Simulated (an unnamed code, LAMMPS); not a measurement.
# Convergence of a linear-scaling basis for amorphous SiO0.5 (66 atoms)

Aim: test how closely localised support functions follow the reference on amorphous SiO0.5 (66 atoms), and at what cost. A setting counts as converged where the r.m.s. difference of forces stays under 1 % of the r.m.s. force.

Program: the unnamed code. Level of theory: Kohn-Sham DFT, PBE, PAW (set soft_2), plane waves. Values are calculated unless marked as measured.

## Step 1: The structure

The cell holds 66 atoms: 44 Si and 22 O. Cell: a = 10.484 Å, b = 10.484 Å, c = 10.484 Å, α = 90.0°, β = 90.0°, γ = 90.0°. 66 atoms (44 Si, 22 O) placed at random at 2.29 g/cm³, melted at 5000 K for 10 ps at fixed volume with the Tersoff Si-O potential (Munetoh et al., Comput. Mater. Sci. 39, 334 (2007)). Quenched from 5000 K to 300 K at 20 K/ps and fixed volume, annealed at 1600 K for 50 ps, held 5 ps.

What the set-up can't give: The quench rate of 20 K/ps is many orders above laboratory rates, so the cell is likely richer in defects and strain than a real sample. The starting topology of bonds comes from the classical model, and needn't be the one that DFT or experiment would give. Only the Γ point is sampled, in a cell whose shortest periodic width is 10 Å.

## Step 2: The classical run that made the cell

A classical potential makes the cell.

This step: classical MD, Tersoff Si-O potential (Munetoh et al., Comput. Mater. Sci. 39, 334 (2007)) (LAMMPS 22 Jul 2025 - Update 4).

in.lmp reads:

```
# melt-quench of Si44O22
units metal
atom_style atomic
boundary p p p
region box block 0 10.4839 0 10.4839 0 10.4839
create_box 2 box
mass 1 28.0850   # Si
mass 2 15.9990   # O
create_atoms 1 random 44 590700 NULL overlap 1.87 maxtry 2000
create_atoms 2 random 22 590707 NULL overlap 1.87 maxtry 2000
pair_style tersoff
pair_coeff * * SiO.tersoff Si O
neigh_modify delay 0 every 1 check yes
thermo_style custom step time temp pe press density
thermo_modify norm yes
timestep 0.001
thermo 100
min_style cg
minimize 1e-4 1e-4 200 2000
reset_timestep 0
velocity all create 5000 590701 mom yes dist gaussian
fix lim all nve/limit 0.05
fix lan all langevin 5000 5000 0.1 590702 zero yes
thermo 500
run 1000 post no
unfix lim
unfix lan
thermo 1666
fix md all nvt temp 5000 5000 0.1
run 10000 post no
unfix md
thermo 23500
fix md all nvt temp 5000 300 0.1
run 235000 post no
# [... 10 lines left out ...]
fix md all nvt temp 1600 300 0.1
run 10000 post no
unfix md
thermo 2500
fix md all nvt temp 300 300 0.1
run 5000 post no
unfix md
write_dump all custom glass.dump id type xs ys zs modify sort id
```

Command:

```sh
> lmp -in in.lmp -log none -nocite
```

Output:

```text
LAMMPS (22 Jul 2025 - Update 4)
Created orthogonal box = (0 0 0) to (10.4839 10.4839 10.4839)
Created 44 atoms
Created 22 atoms
   Step          Time           Temp          PotEng         Press         Density
         0   0              0             -2.1163376     -108976.88      2.2879884
        81   0.081          0             -4.7348016      8033.1386      2.2879884
Minimization stats:
  Stopping criterion = energy tolerance
  Energy initial, next-to-last, final =
      -2.1163376040378  -4.73433679832511  -4.73480163005071
  Force two-norm initial, final = 76.542421 3.7042325
  Iterations, force evaluations = 81 122
   Step          Time           Temp          PotEng         Press         Density
         0   0              5000          -4.7348016      46973.367      2.2879884
       500   0.5            4939.5524     -4.4580936     -48971.122      2.2879884
[... 12 lines left out ...]
   Step          Time           Temp          PotEng         Press         Density
[... 12 lines left out ...]
   Step          Time           Temp          PotEng         Press         Density
[... 4 lines left out ...]
   Step          Time           Temp          PotEng         Press         Density
[... 8 lines left out ...]
   Step          Time           Temp          PotEng         Press         Density
[... 4 lines left out ...]
   Step          Time           Temp          PotEng         Press         Density
    311000   311            277.19689     -5.563105      -17852.45       2.2879884
    312500   312.5          322.40357     -5.5512502     -17758.806      2.2879884
    315000   315            277.55525     -5.5540775     -13765.274      2.2879884
    316000   316            337.74998     -5.5516977     -6784.9111      2.2879884
```

## Step 3: Plane-wave single point

The first run fixes the reference, at a cutoff of 420 eV.

input.yaml reads:

```yaml
crystal:
  lattice:
    - [10.4839, 0.0, 0.0]
    - [0.0, 10.4839, 0.0]
    - [0.0, 0.0, 10.4839]
  atoms:
    - { symbol: Si, position: [0.58616, 0.01982, 0.70607] }
    - { symbol: Si, position: [0.04599, 0.60436, 0.81972] }
    - { symbol: Si, position: [0.3493, 0.72515, 0.24703] }
    - { symbol: Si, position: [0.81069, 0.51352, 0.17022] }
    - { symbol: Si, position: [0.8183, 0.49803, 0.94256] }
    - { symbol: Si, position: [0.03781, 0.53528, 0.53924] }
    - { symbol: Si, position: [0.07236, 0.94084, 0.09611] }
    - { symbol: Si, position: [0.37522, 0.04898, 0.30702] }
    - { symbol: Si, position: [0.50668, 0.45658, 0.3979] }
    - { symbol: Si, position: [0.64357, 0.36067, 0.25023] }
    - { symbol: Si, position: [0.98836, 0.25699, 0.3232] }
    - { symbol: Si, position: [0.55218, 0.72378, 0.63416] }
    - { symbol: Si, position: [0.64534, 0.39315, 0.84933] }
    - { symbol: Si, position: [0.71305, 0.00154, 0.41208] }
    - { symbol: Si, position: [0.66692, 0.15663, 0.86098] }
    - { symbol: Si, position: [0.24682, 0.66222, 0.92107] }
    - { symbol: Si, position: [0.89795, 0.81559, 0.05077] }
    - { symbol: Si, position: [0.52073, 0.09806, 0.45912] }
    - { symbol: Si, position: [0.37819, 0.13486, 0.90088] }
    - { symbol: Si, position: [0.56505, 0.13057, 0.11119] }
    - { symbol: Si, position: [0.06685, 0.40482, 0.00953] }
    - { symbol: Si, position: [0.47644, 0.8152, 0.89924] }
    - { symbol: Si, position: [0.49553, 0.86494, 0.12713] }
    - { symbol: Si, position: [0.78059, 0.0814, 0.0404] }
    - { symbol: Si, position: [0.77275, 0.22288, 0.39574] }
    - { symbol: Si, position: [0.63844, 0.81361, 0.29939] }
    - { symbol: Si, position: [0.15629, 0.08665, 0.46665] }
    - { symbol: Si, position: [0.50553, 0.67198, 0.41694] }
    - { symbol: Si, position: [0.8284, 0.7196, 0.23955] }
    - { symbol: Si, position: [0.44299, 0.38838, 0.04305] }
    - { symbol: Si, position: [0.99361, 0.75435, 0.38495] }
    - { symbol: Si, position: [0.17109, 0.86872, 0.29127] }
    - { symbol: Si, position: [0.42191, 0.55419, 0.82378] }
    - { symbol: Si, position: [0.1472, 0.35322, 0.52726] }
    - { symbol: Si, position: [0.34831, 0.1436, 0.67089] }
    - { symbol: Si, position: [0.63633, 0.36217, 0.62714] }
    - { symbol: Si, position: [0.02664, 0.4832, 0.2613] }
    - { symbol: Si, position: [0.12485, 0.99115, 0.73578] }
    - { symbol: Si, position: [0.22771, 0.9511, 0.92689] }
    - { symbol: Si, position: [0.28199, 0.54119, 0.11981] }
    - { symbol: Si, position: [0.94793, 0.78278, 0.61416] }
    - { symbol: Si, position: [0.73332, 0.86984, 0.6019] }
    - { symbol: Si, position: [0.98632, 0.14979, 0.12234] }
    - { symbol: Si, position: [0.3534, 0.3631, 0.61141] }
    - { symbol: O, position: [0.03857, 0.25561, 0.02121] }
    - { symbol: O, position: [0.97842, 0.49902, 0.91674] }
    - { symbol: O, position: [0.00696, 0.63555, 0.66664] }
    - { symbol: O, position: [0.12396, 0.47903, 0.13509] }
    - { symbol: O, position: [0.73754, 0.27816, 0.54216] }
    - { symbol: O, position: [0.48287, 0.08973, 0.61196] }
    - { symbol: O, position: [0.47405, 0.01538, 0.1811] }
    - { symbol: O, position: [0.02152, 0.59041, 0.38774] }
    - { symbol: O, position: [0.31187, 0.81021, 0.9165] }
    - { symbol: O, position: [0.00575, 0.9149, 0.68448] }
    - { symbol: O, position: [0.52865, 0.13052, 0.95999] }
    - { symbol: O, position: [0.23067, 0.00529, 0.36035] }
    - { symbol: O, position: [0.209, 0.07178, 0.61986] }
    - { symbol: O, position: [0.1032, 0.22989, 0.43347] }
    - { symbol: O, position: [0.49833, 0.3881, 0.54897] }
    - { symbol: O, position: [0.34296, 0.4688, 0.71918] }
    - { symbol: O, position: [0.3582, 0.27435, 0.96811] }
    - { symbol: O, position: [0.50983, 0.44929, 0.90642] }
    - { symbol: O, position: [0.54984, 0.29136, 0.13155] }
    - { symbol: O, position: [0.48977, 0.69607, 0.7828] }
    - { symbol: O, position: [0.79801, 0.92248, 0.01194] }
    - { symbol: O, position: [0.51282, 0.94812, 0.82309] }
kpoints:
  mp_grid: { grid: [1, 1, 1] }
hamiltonian:
  xc: pbe
scf:
  occupations: { method: gaussian, width: 0.05 }
output:
  forces: true
  stress: true
  populations: true
  dos:
    method: { smearing: { sigma: 0.15 } }
    de: 0.1
    projected: { site_lists: { O: [O], Si: [Si] } }
  eigenvalues: true
  write_density: true
  write_potential: true
  volumetric_format: npy
```

Command:

```sh
> dft run input.yaml --threads 4 --pin off --max-ram 8192MiB --backend cpu --events-out ev --progress --plain --runs-dir out
```

Output:

```text
Engine: dft, aarch64-unknown-linux-gnu
Pseudopotentials: kind: paw
Pseudopotential: Si, paw, valence charge 4, recommended cutoff 420 eV (normal), Si.paw
Pseudopotential: O, paw, valence charge 6, recommended cutoff 420 eV (normal), O.paw
Functional definition: PBE
  parameter kappa = 0.804
  parameter beta = 0.066725
  exchange = pbe_x(kappa = kappa, mu = beta*pi^2/3)
  correlation = pbe_c(beta = beta)
Crystal: 66 atoms, lattice volume = 1152.308 Å³
Basis set: ecut = 420 eV, 22575 PW (Γ), exchange–correlation on 144×144×144 points (8 copies of the dense FFT grid, shifted against one another)
Bands: 220, of which v1, the nominal top of the filled ones, is band 154 counted from 1 (153 counted from 0)
Symmetry: 1 space group operations
Space group: P1 (ITA 1), of the structure as read, at distance tolerance 1.0e-4 Å
k-points: 1
Non-local potential: Si, projectors of the file, l = 0: 2, l = 1: 2, l = 2: 2
Non-local potential: O, projectors of the file, l = 0: 2, l = 1: 2, l = 2: 1
PAW form: soft (Blöchl's): semilocal exchange-correlation on the pseudo side does not see the compensation charge
PAW one-centre angular grid: Si, 110 points (default); XC on 64 Gauss nodes
PAW one-centre angular grid: O, 110 points (default); XC on 64 Gauss nodes
Initial density: superposition of atomic densities (neutral atoms: chi_scale 0, normalization atom), corrected by the library's trained network
Initial wavefunctions: pseudopotential atomic-orbital guess
Functional: x = pbe(κ = 0.804, μ = 0.219515), c = pbe(β = 0.066725)
SCF iter   1: F=—  HF=-40431.206114 eV  |F-HF|=—  |Δ(HF+E_count)|=         —  Δρ=9.01e-3  dr2=2.80e0  ethr=1.77e-3  ⟨swp⟩=8.0  Hψ=1146  notcnv=0  defer=32
preconditioner: auto → LDOS  [metal: Δε(μ)=0.033 eV  Ē_g=9.488 eV  σ=0.050 eV  W_gap=0.36  n_scr=202 (ndim 8)  ℏωp=17.8 eV  f_vac=0.051  D(μ)=41.23/eV (n_scr^D=340)  β→1.0]
SCF iter   2: F=—  HF=-40430.894215 eV  |F-HF|=—  |Δ(HF+E_count)|=   3.12e-1  Δρ=4.35e-3  dr2=4.28e-1  ethr=9.09e-4  ⟨swp⟩=3.0  Hψ=395  notcnv=0  defer=55
SCF iter   3: F=—  HF=-40430.857769 eV  |F-HF|=—  |Δ(HF+E_count)|=   3.64e-2  Δρ=2.06e-3  dr2=1.89e-1  ethr=1.39e-4  ⟨swp⟩=2.0  Hψ=303  notcnv=0  defer=55
SCF iter   4: F=—  HF=-40430.837035 eV  |F-HF|=—  |Δ(HF+E_count)|=   2.07e-2  Δρ=9.77e-4  dr2=3.58e-2  ethr=6.14e-5  ⟨swp⟩=2.0  Hψ=181  notcnv=0  defer=55
SCF iter   5: F=—  HF=-40430.832274 eV  |F-HF|=—  |Δ(HF+E_count)|=   4.76e-3  Δρ=3.82e-4  dr2=5.72e-3  ethr=1.16e-5  ⟨swp⟩=2.0  Hψ=193  notcnv=0  defer=55
SCF iter   6: F=—  HF=-40430.831832 eV  |F-HF|=—  |Δ(HF+E_count)|=   4.42e-4  Δρ=1.86e-4  dr2=1.47e-3  ethr=1.86e-6  ⟨swp⟩=3.0  Hψ=315  notcnv=0  defer=55
SCF iter   7: F=—  HF=-40430.831721 eV  |F-HF|=—  |Δ(HF+E_count)|=   1.10e-4  Δρ=9.80e-5  dr2=4.37e-4  ethr=4.76e-7  ⟨swp⟩=2.0  Hψ=181  notcnv=0  defer=55
SCF iter   8: F=—  HF=-40430.831682 eV  |F-HF|=—  |Δ(HF+E_count)|=   3.92e-5  Δρ=4.34e-5  dr2=7.22e-5  ethr=1.42e-7  ⟨swp⟩=2.0  Hψ=182  notcnv=0  defer=55
SCF iter   9: F=—  HF=-40430.833205 eV  |F-HF|=—  |Δ(HF+E_count)|=   1.52e-3  Δρ=2.01e-5  dr2=1.51e-5  ethr=2.35e-8  ⟨swp⟩=2.0  Hψ=352  notcnv=0  defer=55
SCF iter  10: F=—  HF=-40430.833205 eV  |F-HF|=—  |Δ(HF+E_count)|=   3.97e-7  Δρ=9.07e-6  dr2=2.50e-6  ethr=4.89e-9  ⟨swp⟩=2.0  Hψ=184  notcnv=0  defer=55
SCF iter  11: F=—  HF=-40430.833204 eV  |F-HF|=—  |Δ(HF+E_count)|=   5.00e-8  Δρ=4.69e-6  dr2=6.58e-7  ethr=8.12e-10  ⟨swp⟩=3.0  Hψ=326  notcnv=0  defer=55
SCF iter  12: F=—  HF=-40430.833204 eV  |F-HF|=—  |Δ(HF+E_count)|=   1.14e-8  Δρ=2.25e-6  dr2=1.47e-7  ethr=2.14e-10  ⟨swp⟩=2.0  Hψ=193  notcnv=0  defer=55
SCF iter  13: F=-40430.833204 eV  HF=-40430.833204 eV  |F-HF|=2.20e-8  |Δ(HF+E_count)|=  2.18e-10  Δρ=1.09e-6  dr2=3.50e-8  ethr=3.25e-11  ⟨swp⟩=20.0  Hψ=2026  notcnv=0
SCF 1 converged in 13 iterations: F = -40430.833204 eV  dr2 = 3.50e-8
  greatest PAW one-centre occupation: 0.892 electrons in one spin orbital (limit 2), on the O atom at site 46 (counted from 0), in its partial waves of l = 0
SCF converged after 13 iterations
Free energy (F): -40430.833204 eV
Harris-Foulkes:  -40430.833204 eV  (|F-HF|=2.20e-8)
Internal energy: -40430.779279 eV  (E = F + TS)
E sigma→0 (E₀):  -40430.806242 eV
Entropy (-TS):   -0.053926 eV (-0.817 meV/atom)
Fermi energy:    6.488807 eV
--- Per-component energies (eV) ---
  E_band       = -896.435601
  E_kinetic    = 5789.282295
  E_local      = -17265.464676  (includes V_loc(G=0)·N_el)
  E_nonlocal   = 2178.316780
  E_hartree    = 6731.393061
  E_xc         = -4065.936199
  E_vxc        = -4148.396649  (∫ρ·V_xc dr)
  E_paw        = -26053.000544  (= ΣΔE_a)
  E_vpaw       = -913.015908  (= ΣTr[D̂ρ^β])
  E_aug_tail   = 0.055566  (compensation charges beyond the density's cutoff)
  E_ewald      = -7745.425561
  E_smearing   = -0.053926  (= −TS)
  E_closure    = 0.000000  (closes the sum)
  Σ components = -40430.833204   (vs F -40430.833204, Δ=0.00e0)
--- Forces (eV/Å), atoms counted from 1 ---
  atom   1  Si     4.91627732    -1.81968247     1.44944301
  atom   2  Si     2.75089546     3.21999699     1.79617882
  atom   3  Si     0.24000570     0.40359894     0.38450674
  atom   4  Si    -0.02549646    -1.45711770    -0.51223197
  atom   5  Si    -3.61601735     1.27661279     1.42808094
  atom   6  Si     0.67801150    -3.35960940    -0.08541760
  atom   7  Si     1.44659113     0.44440882     0.32265706
  atom   8  Si     1.74755658     2.46260802     1.32612282
  atom   9  Si    -0.71976746     0.16821418    -2.88758227
  atom  10  Si     1.78817936     1.24957327     2.34576725
  atom  11  Si    -2.65893822     1.09290331    -1.71429380
  atom  12  Si     2.14771906    -0.41840182    -3.60876199
  atom  13  Si     4.58607410    -3.03441867    -1.98211628
  atom  14  Si    -0.01605332    -0.76930333     0.15741509
[...]
atom  65  O     -2.30972702     2.45769122    -0.88699150
  atom  66  O     -1.27383251    -1.93098038    -0.00758608
  max |Σ_I F_I| component: 1.75e-4 eV/Å
--- Stress (GPa, compression-positive) ---
        8.865179      -1.676900      -1.211500
       -1.676903       7.521953      -0.253116
       -1.211500      -0.253116      10.371105
  P = ⅓ Tr σ = 8.9194 GPa (89.194 kbar)
--- Band table (eV) ---
  k-point 0: bands = ["-18.7886", "-18.5611", "-18.3447", "-18.2423", [... 204 levels ...], "10.3592", "10.4289", "10.4605", "10.5695", "10.6490", "10.7193", "10.7500", "10.7643", "10.8405", "10.8656", "10.9111", "11.0147"]
--- Löwdin populations: 66 sites ---
  site symbol       q [e]
     0     Si      3.1180
     1     Si      3.3307
     2     Si      4.0109
[...]
65      O      6.7378
  spilling = 0.015999 (of n_electrons = 308.000000)
```

Elapsed: 14 s, on 4 threads of Arm Neoverse V1, shared host; peak memory 1.1 GiB; 50 s of CPU time.

Reading the cycles: dr2 is the Hartree energy of the density residual (eV), the measure of convergence; HF is the Harris–Foulkes estimate of the energy, which meets the free energy F at convergence.

Numbers from this run:

- free energy: -40430.8332 eV
- free energy per atom: -612.5884 eV/atom
- SCF cycles: 13
- pressure: 8.919 GPa
- r.m.s. force component: 1.697 eV/Å
- longest force: 5.845 eV/Å
- Fermi energy: 6.489 eV
- levels partly filled by over 2 per cent: 3
- spilling of the projection: 0.016

The r.m.s. force component of 1.7 eV/Å sets the scale for the differences below.

## Step 4: Support functions low

The cell is solved in localised support functions.

This step: Kohn-Sham DFT, PBE, PAW (set soft_2), localised support functions (low) (unnamed code).

input.yaml, the sections that differ from step 3:

```yaml
scf:
  occupations: { method: gaussian, width: 0.05 }
  eigensolver: { kind: { support_functions: { accuracy: low } } }
  max_iter: 150
output:
  forces: true
  eigenvalues: true
# crystal, kpoints, hamiltonian: as in step 3
```

Output:

```text
Warning: scf.eigensolver.kind.support_functions: disabling space-group detection — the functions' gradient is summed over unrotated k-points, so no spatial operation reduces the k-mesh or symmetrises the density; time reversal is kept, so that k and −k are solved as one point where they differ and the mesh holds both, and exact exchange and, on two spinor components, a DFT+U term hold to it where the run has them: [...]
settings of this run that can trade accuracy for cost: scf.eigensolver.kind.support_functions; scf.eigensolver.kind.support_functions.accuracy: low [...]
[...]
Crystal: 66 atoms, lattice volume = 1152.308 Å³
Basis set: ecut = 420 eV, 22575 PW (Γ), exchange–correlation on 150×150×150 points (8 copies of the dense FFT grid, shifted against one another)
Bands: 185, of which v1, the nominal top of the filled ones, is band 154 counted from 1 (153 counted from 0)
Symmetry: 1 space group operations
k-points: 1
[...]
SCF iter   1: F=—  HF=-40409.890761 eV  |F-HF|=—  |Δ(HF+E_count)|=         —  Δρ=5.93e-2  dr2=1.58e2  ethr=1.00e-1
[...]
SCF iter  12: F=—  HF=-40430.993532 eV  |F-HF|=—  |Δ(HF+E_count)|=   9.17e-4  Δρ=3.18e-5  dr2=3.09e-5  ethr=4.04e-8  κ⁻¹=1.3e-4(r=7)
SCF iter  13: F=-40430.994215 eV  HF=-40430.994210 eV  |F-HF|=4.54e-6  |Δ(HF+E_count)|=   6.79e-4  Δρ=1.80e-5  dr2=8.97e-6  ethr=1.00e-8
SCF 1 converged in 13 iterations: F = -40431.003827 eV  dr2 = 8.97e-6
[...]
SCF converged after 13 iterations
Stability not checked: this state was not tested for a lower state beside it, because the mixer in use, unlike msr1, does not test its closes by its own steps (another_mixer; see scf.mixing.algorithm and scf.lower_state_search)
Free energy (F): -40431.003827 eV
[...]
Internal energy: -40430.949919 eV  (E = F + TS)
E sigma→0 (E₀):  -40430.976873 eV
Entropy (-TS):   -0.053908 eV (-0.817 meV/atom)
Fermi energy:    6.488804 eV
[...]
Σ components = -40431.003827   (vs F -40431.003827, Δ=0.00e0)
--- Forces (eV/Å), atoms counted from 1 ---
  atom   1  Si     4.91587046    -1.81941438     1.44977694
  atom   2  Si     2.75071095     3.22016859     1.79645641
  atom   3  Si     0.24025508     0.40381269     0.38429568
  atom   4  Si    -0.02569824    -1.45710781    -0.51208739
[...]
atom  66  O     -1.27522260    -1.93285556    -0.00883355
  max |Σ_I F_I| component: 1.76e-3 eV/Å
--- Band table (eV) ---
[...]
```

Elapsed: 84 s, on 4 threads; peak memory 2.8 GiB; 5.4 min of CPU time.

The program notes that the band table was not solved further than the SCF left it and it switched symmetry off.

Keys that differ from the reference: support_functions.accuracy = "low" and scf.max_iter = 150.

Forces differ from the reference by 0.47 meV/Å r.m.s., 0.028 % of their size, well within a tolerance of 1 %; the energy by -2.6 meV/atom. It took roughly 6.0 times the reference's time (one timing each, with unlike analyses asked), in 13 cycles against 13.

(Part 1 of 3 ends here.)

[Long decimals in the printed logs are rounded to 6 places.]

[Logs are printed without paths, hosts, clocks, repeated set-up lines and the standing remarks that a program may print on its own settings, such as how far it seeks lower states.]

[Hosts, paths, dates, database ids (printed as entryN), source tags and the programs' standing remarks are cut or masked in the printed files.]
